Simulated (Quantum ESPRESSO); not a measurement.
# FeBO3: which magnetic order is lowest

Aim: find out which collinear order of FeBO3 costs least.

Program: Quantum ESPRESSO 7.5. Level of theory: LDA; plane waves with GBRV 1.5 LDA potentials, no spin-orbit coupling. Results are calculated unless marked as measured.

**1. Starting point**

Symmetry: R-3c, No. 167, trigonal system. The conventional cell has a = 4.626 Å, b = 4.626 Å, c = 14.493 Å, α = 90.00°, β = 90.00°, γ = 120.00°. Fe has 6 O at 2.03 Å nearest. Nearest to B lie 3 O at 1.38 Å. Nearest to O lie 1 B at 1.38 Å and 2 Fe at 2.03 Å. Farther neighbours and most contacts between anions are not listed.

The cell comes from the Crystallography Open Database.

**2. Run 1, typed as ferro ++**

The signs are those of the starting moments on the seeded atoms, the atoms that are given a moment.

The input, pw.in:

```
&CONTROL
  calculation = 'scf'
  prefix = 'pwscf'
  outdir = './tmp'
  pseudo_dir = './pseudo'
  disk_io = 'nowf'
/
&SYSTEM
  ibrav = 0
  nat = 10
  ntyp = 3
  ecutwfc = 40
  ecutrho = 280
  nbnd = 54
  occupations = 'smearing'
  smearing = 'fd'
  degauss = 0.00367493
  nspin = 2
  starting_magnetization(1) = 0.25
  starting_magnetization(2) = 0
  starting_magnetization(3) = 0
/
&ELECTRONS
  conv_thr = 2d-08
  electron_maxstep = 150
  mixing_beta = 0.3
/
ATOMIC_SPECIES
Fe     55.8450 fe_lda_v1.5.uspp.F.UPF
B      10.8100 b_lda_v1.4.uspp.F.UPF
O      15.9990 o_lda_v1.2.uspp.F.UPF
CELL_PARAMETERS angstrom
   2.3130000000    1.3354111726    4.8310000000
  -2.3130000000    1.3354111726    4.8310000000
   0.0000000000   -2.6708223453    4.8310000000
ATOMIC_POSITIONS crystal
Fe      0.0000000000    0.0000000000    0.0000000000
Fe      0.5000000000    0.5000000000    0.5000000000
B       0.2500000000    0.2500000000    0.2500000000
B       0.7500000000    0.7500000000    0.7500000000
O       0.5481000000    0.9519000000    0.2500000000
O       0.2500000000    0.5481000000    0.9519000000
O       0.9519000000    0.2500000000    0.5481000000
O       0.4519000000    0.0481000000    0.7500000000
O       0.7500000000    0.4519000000    0.0481000000
O       0.0481000000    0.7500000000    0.4519000000
K_POINTS automatic
6 6 6 0 0 0
```

Launch:

```bash
$ OMP_NUM_THREADS=1 mpirun -n 4 pw.x -nk 4 -in pw.in > pw.out
```

The program printed:

```text
Program PWSCF v.7.5 starts

     Message from routine setup:
     using ibrav=0 with symmetry is DISCOURAGED, use correct ibrav instead

     K-points division:     npool     =       4
     Subspace diagonalization in iterative solution of the eigenvalue problem:

     G-vector sticks info
     --------------------
     sticks:   dense  smooth     PW     G-vecs:    dense   smooth      PW
     Sum        1845    1043    325                47815    20671    3555

     Using Slab Decomposition

     bravais-lattice index     =            0
     lattice parameter (alat)  =      10.4315  a.u.
     unit-cell volume          =     604.1928 (a.u.)^3
     number of atoms/cell      =           10
     number of atomic types    =            3
     number of electrons       =        74.00
     number of Kohn-Sham states=           54
     kinetic-energy cutoff     =      40.0000  Ry
     charge density cutoff     =     280.0000  Ry
     scf convergence threshold =      2.0E-08
     mixing beta               =       0.3000
     number of iterations used =            8  plain     mixing
     Exchange-correlation= SLA  PZ   NOGX NOGC
                           (   1   1   0   0   0   0   0)

     celldm(1)=  10.431537  celldm(2)=   0.000000  celldm(3)=   0.000000
     celldm(4)=   0.000000  celldm(5)=   0.000000  celldm(6)=   0.000000

     crystal axes: (cart. coord. in units of alat)
               a(1) = (   0.419012   0.241917   0.875160 )
               a(2) = (  -0.419012   0.241917   0.875160 )
               a(3) = (   0.000000  -0.483833   0.875160 )

     reciprocal axes: (cart. coord. in units 2 pi/alat)
               b(1) = (  1.193284  0.688943  0.380883 )
               b(2) = ( -1.193284  0.688943  0.380883 )
               b(3) = ( -0.000000 -1.377886  0.380883 )

     PseudoPot. # 1 for Fe read from file:
     fe_lda_v1.5.uspp.F.UPF
     Pseudo is Ultrasoft + core correction, Zval = 16.0
     Generated by new atomic code, or converted to UPF format
     Using radial grid of  861 points,  6 beta functions with:
                l(1) =   0
                l(2) =   0
                l(3) =   1
                l(4) =   1
                l(5) =   2
                l(6) =   2
     Q(r) pseudized with  8 coefficients,  rinner =    1.000   1.000   1.000
                                                       1.000   1.000

     PseudoPot. # 2 for B  read from file:
     b_lda_v1.4.uspp.F.UPF
     Pseudo is Ultrasoft + core correction, Zval =  3.0
     Generated by new atomic code, or converted to UPF format
     Using radial grid of  781 points,  4 beta functions with:
                l(1) =   0
                l(2) =   0
                l(3) =   1
                l(4) =   1
     Q(r) pseudized with  8 coefficients,  rinner =    1.100   1.100   1.100

     PseudoPot. # 3 for O  read from file:
     o_lda_v1.2.uspp.F.UPF
     Pseudo is Ultrasoft + core correction, Zval =  6.0
     Generated by new atomic code, or converted to UPF format
     Using radial grid of  737 points,  5 beta functions with:
                l(1) =   0
                l(2) =   0
                l(3) =   1
                l(4) =   1
                l(5) =   2
     Q(r) pseudized with  8 coefficients,  rinner =    0.900   0.900   0.900
                                                       0.900   0.900

     atomic species   valence    mass     pseudopotential
     Fe               16.00    55.84500     Fe( 1.00)
     B                 3.00    10.81000     B ( 1.00)
     O                 6.00    15.99900     O ( 1.00)

     Starting magnetic structure
     atomic species   magnetization
     Fe              0.250
     B               0.000
     O               0.000

     12 Sym. Ops., with inversion, found ( 6 have fractional translation)

   Cartesian axes

     site n.     atom                  positions (alat units)
         1        Fe     tau(   1) = (   0.0000000   0.0000000   0.0000000  )
         2        Fe     tau(   2) = (   0.0000000  -0.0000000   1.3127404  )
         3        B      tau(   3) = (   0.0000000  -0.0000000   0.6563702  )
         4        B      tau(   4) = (   0.0000000  -0.0000000   1.9691107  )
         5        O      tau(   5) = (  -0.1691969   0.2419165   1.5315305  )
         6        O      tau(   6) = (  -0.1249074  -0.2674871   1.5315305  )
         7        O      tau(   7) = (   0.2941043   0.0255706   1.5315305  )
         8        O      tau(   8) = (   0.1691969  -0.2419165   1.0939504  )
         9        O      tau(   9) = (   0.1249074   0.2674871   1.0939504  )
        10        O      tau(  10) = (  -0.2941043  -0.0255706   1.0939504  )

     number of k points=    32  Fermi-Dirac smearing, width (Ry)=  0.0037
                       cart. coord. in units 2pi/alat
        k(    1) = (   0.0000000   0.0000000   0.0000000), wk =   0.0046296
        k(    2) = (  -0.0000000  -0.2296476   0.0634804), wk =   0.0277778
        k(    3) = (  -0.0000000  -0.4592952   0.1269609), wk =   0.0277778
        k(    4) = (   0.0000000   0.6889428  -0.1904413), wk =   0.0138889
        k(    5) = (  -0.1988807  -0.1148238   0.1269609), wk =   0.0277778
        [... 27 further k-points ...]

     Dense  grid:    47815 G-vectors     FFT dimensions: (  60,  60,  60)

     Smooth grid:    20671 G-vectors     FFT dimensions: (  48,  48,  48)

     Check: negative core charge=   -0.000027
     Generating pointlists ...
     new r_m :   0.1516 (alat units)  1.5811 (a.u.) for type    1
     new r_m :   0.1030 (alat units)  1.0750 (a.u.) for type    2
     new r_m :   0.1030 (alat units)  1.0750 (a.u.) for type    3

     Initial potential from superposition of free atoms

     starting charge      71.9995, renormalised to      74.0000
     Starting wfcs are   58 randomized atomic wfcs

     Self-consistent Calculation

     iteration #  1     ecut=    40.00 Ry     beta= 0.30
     Davidson diagonalization with overlap
     ethr =  1.00E-02,  avg # of iterations =  3.8

     total energy              =    -707.22508144 Ry
     estimated scf accuracy    <       1.36244866 Ry

     total magnetization       =     9.98 Bohr mag/cell
     absolute magnetization    =     9.98 Bohr mag/cell

     iteration #  2     ecut=    40.00 Ry     beta= 0.30
     Davidson diagonalization with overlap
     ethr =  1.84E-03,  avg # of iterations =  1.6

     total energy              =    -707.27866076 Ry
     estimated scf accuracy    <       1.60392195 Ry

     total magnetization       =     6.19 Bohr mag/cell
     absolute magnetization    =     6.27 Bohr mag/cell

     iteration #  3     ecut=    40.00 Ry     beta= 0.30
     Davidson diagonalization with overlap
     ethr =  1.84E-03,  avg # of iterations =  1.3

     total energy              =    -707.49046788 Ry
     estimated scf accuracy    <       0.23981115 Ry

     total magnetization       =     9.41 Bohr mag/cell
     absolute magnetization    =     9.41 Bohr mag/cell

     [... further iterations left out ...]

     iteration # 10     ecut=    40.00 Ry     beta= 0.30
     Davidson diagonalization with overlap
     ethr =  4.26E-08,  avg # of iterations =  2.0

     total energy              =    -707.51152273 Ry
     estimated scf accuracy    <       0.00007050 Ry

     total magnetization       =     8.84 Bohr mag/cell
     absolute magnetization    =     8.84 Bohr mag/cell

     iteration # 11     ecut=    40.00 Ry     beta= 0.30
     Davidson diagonalization with overlap
     c_bands:  1 eigenvalues not converged
     ethr =  4.26E-08,  avg # of iterations =  2.3

     total energy              =    -707.51153718 Ry
     estimated scf accuracy    <       0.00000076 Ry

     total magnetization       =     8.86 Bohr mag/cell
     absolute magnetization    =     8.86 Bohr mag/cell

     iteration # 12     ecut=    40.00 Ry     beta= 0.30
     Davidson diagonalization with overlap
     ethr =  1.03E-09,  avg # of iterations =  2.0

     total energy              =    -707.51153772 Ry
     estimated scf accuracy    <       0.00000036 Ry

     total magnetization       =     8.85 Bohr mag/cell
     absolute magnetization    =     8.85 Bohr mag/cell

     iteration # 13     ecut=    40.00 Ry     beta= 0.30
     Davidson diagonalization with overlap
     ethr =  4.89E-10,  avg # of iterations =  1.5

     Magnetic moment per site  (integrated on atomic sphere of radius R)
     atom   1 (R=0.152)  charge= 13.1230  magn=  3.5421
     atom   2 (R=0.152)  charge= 13.1230  magn=  3.5421
     atom   3 (R=0.103)  charge=  0.7656  magn=  0.0124
     atom   4 (R=0.103)  charge=  0.7656  magn=  0.0124
     atom   5 (R=0.103)  charge=  3.6459  magn=  0.1291
     atom   6 (R=0.103)  charge=  3.6459  magn=  0.1291
     atom   7 (R=0.103)  charge=  3.6459  magn=  0.1291
     atom   8 (R=0.103)  charge=  3.6459  magn=  0.1291
     atom   9 (R=0.103)  charge=  3.6459  magn=  0.1291
     atom  10 (R=0.103)  charge=  3.6459  magn=  0.1291

     End of self-consistent calculation

     [... lines left out ...]
     the Fermi energy is     8.8569 ev

!    total energy              =    -707.51153781 Ry
     estimated scf accuracy    <          7.3E-09 Ry
     smearing contrib. (-TS)   =      -0.00506709 Ry
     internal energy E=F+TS    =    -707.50647072 Ry

     The total energy is F=E-TS. E is the sum of the following terms:
     one-electron contribution =    -376.23949319 Ry
     hartree contribution      =     225.05214936 Ry
     xc contribution           =    -106.84259942 Ry
     ewald contribution        =    -449.47652747 Ry

     total magnetization       =     8.85 Bohr mag/cell
     absolute magnetization    =     8.85 Bohr mag/cell

     convergence has been achieved in  13 iterations

=------------------------------------------------------------------------------=
   JOB DONE.
=------------------------------------------------------------------------------=
```

Run time: 57 s. Hardware: 4 MPI ranks of AMD EPYC 7R13 (Zen 3), shared host; peak memory 0.66 GiB; 3.8 min of CPU time.

Spin moment in the atom's sphere by atom:

| atom | spin moment in the atom's sphere (μB) |
| --- | --- |
| Fe1 | 3.54 |
| Fe2 | 3.54 |
| B3 | 0.01 |
| B4 | 0.01 |
| O5 | 0.13 |
| O6 | 0.13 |
| O7 | 0.13 |
| O8 | 0.13 |
| O9 | 0.13 |
| O10 | 0.13 |

Read from the output:

- smearing term TS: 0.06894 eV
- magnetization: 8.85 μB
- absolute magnetization: 8.854 μB
- final state: ferromagnetic

Spin density in the ac plane of the conventional cell at fractional y = 0.333, with atoms of Fe and B and O within 0.2 Å of it.

Ten even steps from '_' (0.0 e/Å³) to '@' (6.1 e/Å³), each cell a mean:
```
____________________________
____________________________
____________________________
________________==@@++..____
________________--**--______
____________________________
____________________________
____________________________
____________________________
____________________________
____________________________
____________________________
____________________________
____________________________
____________________________
________________==@@++..____
________________--**--______
____________________________
____________________________
____________________________
____________________________
____________________________
____________________________
____________________________
```
Columns run along a (4.6 Å), rows up along c (14.5 Å), edges of the conventional cell, whose origin can differ from the input's. Atoms in or near the plane, at fractional coordinates: Fe at (0.67, 0.83), Fe at (0.67, 0.33), B at (0.67, 0.08), B at (0.67, 0.58), O at (0.96, 0.08), O at (0.00, 0.75), O at (0.04, 0.42), O at (0.37, 0.58), O at (0.33, 0.92), O at (0.30, 0.25).

Valence density in the ac plane of the conventional cell at fractional y = 0.333, with atoms of Fe and B and O within 0.2 Å of it. It is the smooth field of the valence electrons, not physical close to the nuclei.

Ten steps, logarithmic in the rise over the least value, from '0' (0 e/Å³) to '9' (20 e/Å³), each cell a mean:
```
00123310000000
01367642000000
01356642343210
00012224899510
32100014898423
76310001222246
65310000000135
21100000000001
00023322111100
00146764322210
00136654322210
00012211000000
33100000000012
76410000000146
65310001343235
21100014899522
00123324898410
01367642222100
01356631000000
00112110000000
32100001111123
74200012223467
64100012222456
21000000000112
```
Columns run along a (4.6 Å), rows up along c (14.5 Å), edges of the conventional cell, whose origin can differ from the input's. Atoms in or near the plane, at fractional coordinates: Fe at (0.67, 0.83), Fe at (0.67, 0.33), B at (0.67, 0.08), B at (0.67, 0.58), O at (0.96, 0.08), O at (0.00, 0.75), O at (0.04, 0.42), O at (0.37, 0.58), O at (0.33, 0.92), O at (0.30, 0.25).

(Continued in part 2 of 2.)

[Logs and program files are shortened in this print: banners, set-up blocks, solver, clock and traceback lines can be left out without a mark of their own.]

[Logs are printed without paths, hosts, clocks, repeated set-up lines and the standing remarks that a program may print on its own settings, such as how far it seeks lower states.]

[Hosts, paths, dates, database ids (printed as entryN), source tags and the programs' standing remarks are cut or masked in the printed files.]

[Where a cell is said to come from a database of computed structures, the database is the Materials Project.]
